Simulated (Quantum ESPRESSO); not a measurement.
# AlP: band edges, effective masses and transport, part 3 of 4

Wanted: the gap, valleys, effective masses and constant-relaxation-time transport of AlP.

Quantum ESPRESSO 7.5; DFT LDA, scalar-relativistic, plane waves, GBRV ultrasoft pseudopotentials.

So far, gap on the ground-state mesh (eV): step 2 (a first look on a coarse mesh) 1.43; step 3 (ground state) 1.43.

The database entry behind the starting cell differs from later determinations by our own check (0.1 to 0.3 % short, probably kX units), so it need not match the best structure at ambient conditions.

### Step 5. Bands along a path

Eigenvalues along a path through the zone show the dispersion between the points of the mesh.

A path through the symmetry points, for the eye.

bands.in

```
&control
  verbosity = 'high'
   calculation = 'bands'
   prefix = 'x'
   outdir = './tmp'
   pseudo_dir = './pseudo'
/
&system
  nbnd = 12
   ibrav = 0
   nat = 2
   ntyp = 2
   ecutwfc = 40.0
   ecutrho = 240.0
   occupations = 'fixed'
/
&electrons
  diago_full_acc = .true.
  diago_thr_init = 1.0d-9
   conv_thr = 1.0d-12
   mixing_beta = 0.7
   electron_maxstep = 100
/
ATOMIC_SPECIES
 Al     26.9815  Al.upf
 P      30.9738  P.upf
CELL_PARAMETERS angstrom
     0.000000000    2.725500000    2.725500000
     2.725500000    0.000000000    2.725500000
     2.725500000    2.725500000    0.000000000
ATOMIC_POSITIONS crystal
 Al     0.000000000   0.000000000   0.000000000
 P      0.250000000   0.250000000   0.250000000
K_POINTS crystal
 50
   0.000000000  0.000000000  0.000000000 1
  -0.062500000 -0.062500000  0.000000000 1
  -0.125000000 -0.125000000  0.000000000 1
  -0.187500000 -0.187500000  0.000000000 1
  -0.250000000 -0.250000000  0.000000000 1
  -0.312500000 -0.312500000  0.000000000 1
  -0.375000000 -0.375000000  0.000000000 1
  -0.437500000 -0.437500000  0.000000000 1
      [... 42 more points cut here ...]
```

Command:

```bash
OMP_NUM_THREADS=1 mpirun -n 4 pw.x -nk 4 -in bands.in > bands.out
```

What it wrote:

```text
[banner, memory and clock lines left out]
Program PWSCF v.7.5

     Atomic positions and unit cell read from directory:
     ./tmp/x.save/

     Message from routine setup:
     using ibrav=0 with symmetry is DISCOURAGED, use correct ibrav instead

     G-vector sticks info

     bravais-lattice index     =            0
     lattice parameter (alat)  =       7.2838  a.u.
     unit-cell volume          =     273.2531 (a.u.)^3
     number of atoms/cell      =            2
     number of atomic types    =            2
     number of electrons       =         8.00
     number of Kohn-Sham states=           12
     kinetic-energy cutoff     =      40.0000  Ry
     charge density cutoff     =     240.0000  Ry
     Exchange-correlation=  SLA  PZ   NOGX NOGC
                           (   1   1   0   0   0   0   0)

     celldm(1)=   7.283834  celldm(2)=   0.000000  celldm(3)=   0.000000
     celldm(4)=   0.000000  celldm(5)=   0.000000  celldm(6)=   0.000000

     crystal axes: (cart. coord. in units of alat)
               a(1) = (   0.000000   0.707107   0.707107 )
               a(2) = (   0.707107   0.000000   0.707107 )
               a(3) = (   0.707107   0.707107   0.000000 )

     reciprocal axes: (cart. coord. in units 2 pi/alat)
               b(1) = ( -0.707107  0.707107  0.707107 )
               b(2) = (  0.707107 -0.707107  0.707107 )
               b(3) = (  0.707107  0.707107 -0.707107 )

     PseudoPot. # 1 for Al read from file:
     ./pseudo/Al.upf
     Pseudo is Ultrasoft + core correction, Zval =  3.0
     Using radial grid of  893 points,  3 beta functions with:
                l(1) =   0
                l(2) =   1
                l(3) =   2
     Q(r) pseudized with  8 coefficients,  rinner =    0.900   0.900   0.900
                                                       0.900   0.900

     PseudoPot. # 2 for P  read from file:
     ./pseudo/P.upf
     Pseudo is Ultrasoft + core correction, Zval =  5.0
     Using radial grid of  903 points,  6 beta functions with:
                l(1) =   0
                l(2) =   0
                l(3) =   1
                l(4) =   1
                l(5) =   2
                l(6) =   2
     Q(r) pseudized with  8 coefficients,  rinner =    1.300   1.300   1.300
                                                       1.300   1.300

     atomic species   valence    mass     pseudopotential
     Al                3.00    26.98150     Al( 1.00)
     P                 5.00    30.97380     P ( 1.00)

     24 Sym. Ops. (no inversion) found

   Cartesian axes

     site n.     atom                  positions (alat units)
         1        Al     tau(   1) = (   0.0000000   0.0000000   0.0000000  )
         2        P      tau(   2) = (   0.3535534   0.3535534   0.3535534  )

   Crystallographic axes

     site n.     atom                  positions (cryst. coord.)
         1        Al     tau(   1) = (  0.0000000  0.0000000  0.0000000  )
         2        P      tau(   2) = (  0.2500000  0.2500000  0.2500000  )

     number of k points=    50
                       cart. coord. in units 2pi/alat
        k(    1) = (   0.0000000   0.0000000   0.0000000), wk =   0.0400000
        k(    2) = (   0.0000000   0.0000000  -0.0883883), wk =   0.0400000
        k(    3) = (   0.0000000   0.0000000  -0.1767767), wk =   0.0400000
        k(    4) = (   0.0000000   0.0000000  -0.2651650), wk =   0.0400000
        k(    5) = (   0.0000000   0.0000000  -0.3535534), wk =   0.0400000
        k(    6) = (  -0.0000000  -0.0000000  -0.4419417), wk =   0.0400000
        [...]

                       cryst. coord.
        k(    1) = (   0.0000000   0.0000000   0.0000000), wk =   0.0400000
        k(    2) = (  -0.0625000  -0.0625000   0.0000000), wk =   0.0400000
        k(    3) = (  -0.1250000  -0.1250000   0.0000000), wk =   0.0400000
        k(    4) = (  -0.1875000  -0.1875000   0.0000000), wk =   0.0400000
        k(    5) = (  -0.2500000  -0.2500000   0.0000000), wk =   0.0400000
        k(    6) = (  -0.3125000  -0.3125000  -0.0000000), wk =   0.0400000
        [...]

     Dense  grid:    17153 G-vectors     FFT dimensions: (  36,  36,  36)

     Smooth grid:     9377 G-vectors     FFT dimensions: (  30,  30,  30)

     Dynamical RAM for                 wfc:       0.21 MB

     Dynamical RAM for     wfc (w. buffer):       0.21 MB

     Dynamical RAM for           str. fact:       0.52 MB

     Dynamical RAM for           local pot:       0.00 MB

     Dynamical RAM for          nlocal pot:       0.48 MB

     Dynamical RAM for                qrad:       2.49 MB

     Dynamical RAM for          rho,v,vnew:       1.85 MB

     Dynamical RAM for           G-vectors:       1.05 MB

     Dynamical RAM for          h,s,v(r/c):       0.03 MB

     Dynamical RAM for          <psi|beta>:       0.00 MB

     Dynamical RAM for                 psi:       0.43 MB

     Dynamical RAM for                hpsi:       0.43 MB

     Dynamical RAM for                spsi:       0.43 MB

     Dynamical RAM for      wfcinit/wfcrot:       0.43 MB

     Dynamical RAM for           addusdens:      12.43 MB

     The potential is recalculated from file :
     ./tmp/x.save/charge-density

     Starting wfcs are    8 randomized atomic wfcs +    4 random wfcs

     Band Structure Calculation
     Davidson diagonalization with overlap

     Computing kpt #:     1  of    13 on this pool

     Computing kpt #:     2  of    13 on this pool

     Computing kpt #:     3  of    13 on this pool

     Computing kpt #:     4  of    13 on this pool

     Computing kpt #:     5  of    13 on this pool

     Computing kpt #:     6  of    13 on this pool

     Computing kpt #:     7  of    13 on this pool

     Computing kpt #:     8  of    13 on this pool

     Computing kpt #:     9  of    13 on this pool

     Computing kpt #:    10  of    13 on this pool

     Computing kpt #:    11  of    13 on this pool

     Computing kpt #:    12  of    13 on this pool

     Computing kpt #:    13  of    13 on this pool

     ethr =  1.00E-09,  avg # of iterations = 58.7

     End of band structure calculation

          k = 0.0000 0.0000 0.0000 (  1211 PWs)   bands (ev):

    -6.6916   4.8770   4.8770   4.8770   7.9882   9.3297   9.3297   9.3297
    13.6773  13.6773  14.7844  16.9762

          k = 0.0000 0.0000-0.0884 (  1191 PWs)   bands (ev):

    -6.6328   4.5147   4.7368   4.7368   8.3696   9.1465   9.5474   9.5474
    13.1600  13.7510  15.0817  17.0960

          k = 0.0000 0.0000-0.1768 (  1179 PWs)   bands (ev):

    -6.4585   3.7340   4.3904   4.3904   8.6966   9.1121  10.1239  10.1239
    12.2317  13.9715  15.8803  17.4519

          k = 0.0000 0.0000-0.2652 (  1170 PWs)   bands (ev):

    -6.1750   2.8402   3.9669   3.9669   8.1453   9.4007  10.9248  10.9248
    11.9226  14.3379  16.9904  18.0245

     [... levels at further points cut ...]
          k = 0.0000 0.0000-0.7071 (  1162 PWs)   bands (ev):

    -4.3012  -0.5182   2.7267   2.7267   6.3113   7.1949  15.7585  15.7585
    16.6878  16.8540  16.8540  17.7010

     XML data file, pseudopotentials, collected wavefunctions
```

Run time: 4.6 s. Hardware: 4 MPI ranks of Intel Xeon Platinum 8488C (Sapphire Rapids), shared host; peak memory 0.08 GiB.

The electronic bands at the labelled points (eV, zero at the Fermi or highest occupied level of the dense run; v1 is the highest filled band, c1 the lowest empty one):

```tsv
point	v3	v2	v1	c1	c2	c3	c4
Γ	0.00	0.00	0.00	3.11	4.45	4.45	4.45
halfway	-2.94	-1.32	-1.32	2.72	3.96	6.98	6.98
X	-5.39	-2.15	-2.15	1.43	2.32	10.88	10.88
halfway	-5.31	-2.74	-2.05	1.81	3.07	9.84	10.14
U	-5.11	-3.50	-1.77	2.29	5.00	8.36	8.60
jump to K	-5.11	-3.50	-1.77	2.29	5.00	8.36	8.60
halfway	-3.49	-2.00	-0.43	4.17	5.13	5.40	6.06
Γ	0.00	0.00	0.00	3.11	4.45	4.45	4.45
halfway	-3.24	-0.46	-0.46	3.17	5.05	5.05	6.78
L	-5.63	-0.78	-0.78	2.65	4.72	4.72	8.08
halfway	-5.26	-2.66	-1.52	3.84	4.40	6.79	7.59
W	-5.00	-3.25	-2.89	4.23	5.83	6.01	6.25
halfway	-5.23	-2.71	-2.57	2.53	3.45	8.53	8.88
X	-5.39	-2.15	-2.15	1.43	2.32	10.88	10.88
```

The electronic bands as a text plot (rows in eV, shown from -5.6 to 4.5 only):

```
    4.2 |++++                   +++  +++            +++  ++
    3.8 |  ++ ++              ++   ++                ++++  +
    3.4 | +  +  ++      +   ++       +  ++++        +       ++
    3.0 |+             +              ++    ++++  ++          +
    2.6 |     ++  +++ +    +                    ++           + ++
    2.1 |       ++   +   ++                                   +
    1.7 |         +++ +++                                      ++
    1.3 |            +
    0.9 |
    0.5 |
    0.0 |**                        ********
   -0.4 | ***                   ***  *  *  **
   -0.8 |    *                **   **        ********
   -1.2 |  ** **            **   **      **          *
   -1.6 |       **        **       **               * *
   -2.1 |    *    ********      *          *         * *        *
   -2.5 |             *          **                   * **   ***
   -2.9 |     **       **     **                       *  ****
   -3.3 |                ** **  *           *           ****
   -3.7 |       **         *
   -4.2 |                     **             **
   -4.6 |         *         **
   -5.0 |          **    ***                   *       ******
   -5.4 |            ****                       *******      ****
         Γ           X  U|K            Γ         L        W     X
```

The path shows an indirect gap of 1.43 eV (valence top at Γ, conduction bottom at X). The least direct gap is 3.11 eV.

### Step 6. Effective masses

The curvature is taken from levels at small steps around each extremum, in 13 directions and at two step lengths.

Edit bands.in of step 5 so:

```diff
@@ -34,11 +34,11 @@
 K_POINTS crystal
- 50
-   0.000000000  0.000000000  0.000000000 1
-  -0.062500000 -0.062500000  0.000000000 1
-  -0.125000000 -0.125000000  0.000000000 1
-  -0.187500000 -0.187500000  0.000000000 1
-  -0.250000000 -0.250000000  0.000000000 1
-  -0.312500000 -0.312500000  0.000000000 1
-  -0.375000000 -0.375000000  0.000000000 1
-  -0.437500000 -0.437500000  0.000000000 1
-      [... 42 more points cut here ...]
+ 106
+   0.000000000 -0.500000000 -0.500000000 1
+   0.000000000 -0.482648928 -0.482648928 1
+   0.017351072 -0.500000000 -0.482648928 1
+   0.017351072 -0.482648928 -0.500000000 1
+   0.012269061 -0.487730939 -0.475461879 1
+  -0.012269061 -0.487730939 -0.500000000 1
+   0.012269061 -0.475461879 -0.487730939 1
+  -0.012269061 -0.500000000 -0.487730939 1
+      [... 98 more points cut here ...]
```

What it wrote:

```text
[banner, memory and clock lines left out]
Program PWSCF v.7.5

     Atomic positions and unit cell read from directory:
     ./tmp/x.save/

     Message from routine setup:
     using ibrav=0 with symmetry is DISCOURAGED, use correct ibrav instead

     G-vector sticks info

     bravais-lattice index     =            0
     lattice parameter (alat)  =       7.2838  a.u.
     unit-cell volume          =     273.2531 (a.u.)^3
     number of atoms/cell      =            2
     number of atomic types    =            2
     number of electrons       =         8.00
     number of Kohn-Sham states=           12
     kinetic-energy cutoff     =      40.0000  Ry
     charge density cutoff     =     240.0000  Ry
     Exchange-correlation=  SLA  PZ   NOGX NOGC
                           (   1   1   0   0   0   0   0)

     celldm(1)=   7.283834  celldm(2)=   0.000000  celldm(3)=   0.000000
     celldm(4)=   0.000000  celldm(5)=   0.000000  celldm(6)=   0.000000

     crystal axes: (cart. coord. in units of alat)
               a(1) = (   0.000000   0.707107   0.707107 )
               a(2) = (   0.707107   0.000000   0.707107 )
               a(3) = (   0.707107   0.707107   0.000000 )

     reciprocal axes: (cart. coord. in units 2 pi/alat)
               b(1) = ( -0.707107  0.707107  0.707107 )
               b(2) = (  0.707107 -0.707107  0.707107 )
               b(3) = (  0.707107  0.707107 -0.707107 )

     PseudoPot. # 1 for Al read from file:
     ./pseudo/Al.upf
     Pseudo is Ultrasoft + core correction, Zval =  3.0
     Using radial grid of  893 points,  3 beta functions with:
                l(1) =   0
                l(2) =   1
                l(3) =   2
     Q(r) pseudized with  8 coefficients,  rinner =    0.900   0.900   0.900
                                                       0.900   0.900

     PseudoPot. # 2 for P  read from file:
     ./pseudo/P.upf
     Pseudo is Ultrasoft + core correction, Zval =  5.0
     Using radial grid of  903 points,  6 beta functions with:
                l(1) =   0
                l(2) =   0
                l(3) =   1
                l(4) =   1
                l(5) =   2
                l(6) =   2
     Q(r) pseudized with  8 coefficients,  rinner =    1.300   1.300   1.300
                                                       1.300   1.300

     atomic species   valence    mass     pseudopotential
     Al                3.00    26.98150     Al( 1.00)
     P                 5.00    30.97380     P ( 1.00)

     24 Sym. Ops. (no inversion) found

   Cartesian axes

     site n.     atom                  positions (alat units)
         1        Al     tau(   1) = (   0.0000000   0.0000000   0.0000000  )
         2        P      tau(   2) = (   0.3535534   0.3535534   0.3535534  )

   Crystallographic axes

     site n.     atom                  positions (cryst. coord.)
         1        Al     tau(   1) = (  0.0000000  0.0000000  0.0000000  )
         2        P      tau(   2) = (  0.2500000  0.2500000  0.2500000  )

     number of k points=   106
                       cart. coord. in units 2pi/alat
        k(    1) = (  -0.7071068   0.0000000   0.0000000), wk =   0.0188679
        k(    2) = (  -0.6825687  -0.0000000   0.0000000), wk =   0.0188679
        k(    3) = (  -0.7071068   0.0245381  -0.0000000), wk =   0.0188679
        k(    4) = (  -0.7071068  -0.0000000   0.0245381), wk =   0.0188679
        k(    5) = (  -0.6897557   0.0173511   0.0000000), wk =   0.0188679
        k(    6) = (  -0.6897557  -0.0173511   0.0000000), wk =   0.0188679
        [...]

                       cryst. coord.
        k(    1) = (   0.0000000  -0.5000000  -0.5000000), wk =   0.0188679
        k(    2) = (   0.0000000  -0.4826489  -0.4826489), wk =   0.0188679
        k(    3) = (   0.0173511  -0.5000000  -0.4826489), wk =   0.0188679
        k(    4) = (   0.0173511  -0.4826489  -0.5000000), wk =   0.0188679
        k(    5) = (   0.0122691  -0.4877309  -0.4754619), wk =   0.0188679
        k(    6) = (  -0.0122691  -0.4877309  -0.5000000), wk =   0.0188679
        [...]

     Dense  grid:    17153 G-vectors     FFT dimensions: (  36,  36,  36)

     Smooth grid:     9377 G-vectors     FFT dimensions: (  30,  30,  30)

     Dynamical RAM for                 wfc:       0.21 MB

     Dynamical RAM for     wfc (w. buffer):       0.21 MB

     Dynamical RAM for           str. fact:       0.52 MB

     Dynamical RAM for           local pot:       0.00 MB

     Dynamical RAM for          nlocal pot:       0.48 MB

     Dynamical RAM for                qrad:       2.49 MB

     Dynamical RAM for          rho,v,vnew:       1.85 MB

     Dynamical RAM for           G-vectors:       1.05 MB

     Dynamical RAM for          h,s,v(r/c):       0.03 MB

     Dynamical RAM for          <psi|beta>:       0.00 MB

     Dynamical RAM for                 psi:       0.43 MB

     Dynamical RAM for                hpsi:       0.43 MB

     Dynamical RAM for                spsi:       0.43 MB

     Dynamical RAM for      wfcinit/wfcrot:       0.43 MB

     Dynamical RAM for           addusdens:      12.43 MB

     The potential is recalculated from file :
     ./tmp/x.save/charge-density

     Starting wfcs are    8 randomized atomic wfcs +    4 random wfcs

     Band Structure Calculation
     Davidson diagonalization with overlap

     Computing kpt #:     1  of    27 on this pool

     Computing kpt #:     2  of    27 on this pool

     Computing kpt #:     3  of    27 on this pool

     Computing kpt #:     4  of    27 on this pool

     Computing kpt #:     5  of    27 on this pool

     Computing kpt #:     6  of    27 on this pool

     Computing kpt #:     7  of    27 on this pool

     Computing kpt #:     8  of    27 on this pool

     Computing kpt #:     9  of    27 on this pool

     Computing kpt #:    10  of    27 on this pool

     Computing kpt #:    11  of    27 on this pool

     Computing kpt #:    12  of    27 on this pool

     Computing kpt #:    13  of    27 on this pool

     Computing kpt #:    14  of    27 on this pool

     Computing kpt #:    15  of    27 on this pool

     Computing kpt #:    16  of    27 on this pool

[...]
Computing kpt #:    20  of    27 on this pool

     Computing kpt #:    21  of    27 on this pool

     Computing kpt #:    22  of    27 on this pool

     Computing kpt #:    23  of    27 on this pool

     Computing kpt #:    24  of    27 on this pool

     Computing kpt #:    25  of    27 on this pool

     Computing kpt #:    26  of    27 on this pool

     Computing kpt #:    27  of    27 on this pool

     ethr =  1.00E-09,  avg # of iterations = 64.3

     End of band structure calculation

          k =-0.7071 0.0000 0.0000 (  1162 PWs)   bands (ev):

    -4.3012  -0.5182   2.7267   2.7267   6.3113   7.1949  15.7585  15.7585
    16.6878  16.8540  16.8540  17.7010

          k =-0.6826-0.0000 0.0000 (  1162 PWs)   bands (ev):

    -4.3149  -0.4996   2.7310   2.7310   6.3190   7.2024  15.6658  15.6658
    16.6461  16.9490  16.9490  17.6390

          k =-0.7071 0.0245-0.0000 (  1162 PWs)   bands (ev):

    -4.3006  -0.5146   2.7123   2.7150   6.3364   7.2202  15.6769  15.7446
    16.4303  16.8266  17.0868  17.7759

          k =-0.7071-0.0000 0.0245 (  1162 PWs)   bands (ev):

    -4.3006  -0.5146   2.7123   2.7150   6.3364   7.2202  15.6769  15.7446
    16.4303  16.8266  17.0868  17.7759

     [... levels at further points cut ...]
          k = 0.0106-0.0106-0.0106 (  1209 PWs)   bands (ev):

    -6.6890   4.8516   4.8745   4.8745   8.0068   9.3312   9.3346   9.3346
    13.6659  13.6659  14.7975  16.9623

     XML data file, pseudopotentials, collected wavefunctions
```

Run time: 7 s. Hardware: 4 MPI ranks; peak memory 0.08 GiB; 27 s of CPU time.

Numbers from this step:

```yaml
gap: 1.434 eV
least_direct_gap_at_the_extrema: 3.111 eV
```

Principal masses from central differences at 0.008 and 0.03 1/Å; none where several bands meet, where no mass tensor could be fitted or where the gap at the point is too small for a parabola; 0.04 and 0.08 1/Å away from Γ, extrapolated to zero step, since the plane-wave count jumps with k. Band extrema:

```tsv
band	point	k1	k2	k3	valleys in the zone	degeneracy	E - E_VBM (eV)	direct gap there (eV)	m1 (m_e)	m2 (m_e)	m3 (m_e)	DOS mass of one valley (m_e)	conductivity mass (m_e)	non-parabolicity (1/eV)
conduction	X	0	-0.5	-0.5	3	1	1.434	3.584	0.242	0.242	0.793	0.36	0.315	-
valence	Γ	0	0	0	1	3	0	3.111	-	-	-	-	-	-
```

Cartesian directions of the cell. Directional masses, by row:

```tsv
band	point	branch from the edge	offset from the edge (eV)	m along 100 (m_e)	m along 010 (m_e)	m along 001 (m_e)	m along 110 (m_e)	m along 101 (m_e)	m along 011 (m_e)	m along 111 (m_e)
conduction	X	1	0	0.794	0.242	0.242	0.371	0.371	0.243	0.315
valence	Γ	1	0	0.533	0.533	0.533	6.42	6.42	6.42	1.37
valence	Γ	2	0	0.533	0.533	0.533	0.533	0.533	0.533	1.37
valence	Γ	3	0	0.193	0.193	0.193	0.145	0.145	0.145	0.134
```

The band alignment (eV, zero at the valence-band maximum):

```tsv
	energy (eV)
conduction X	1.43
valence Γ	0.00
valence Γ	0.00
valence Γ	0.00
```

The refined gap is 1.434 eV, within a few meV of the value on the ground-state mesh. The valence top is threefold here, which spin–orbit coupling would split.

(Continued in part 4 of 4.)

[Launcher and loader lines and one remark on files are left out of these logs.]

[Logs are printed without paths, hosts, clocks, repeated set-up lines and the standing remarks that a program may print on its own settings, such as how far it seeks lower states.]

[Hosts, paths, dates, database ids (printed as entryN), source tags and the programs' standing remarks are cut or masked in the printed files.]
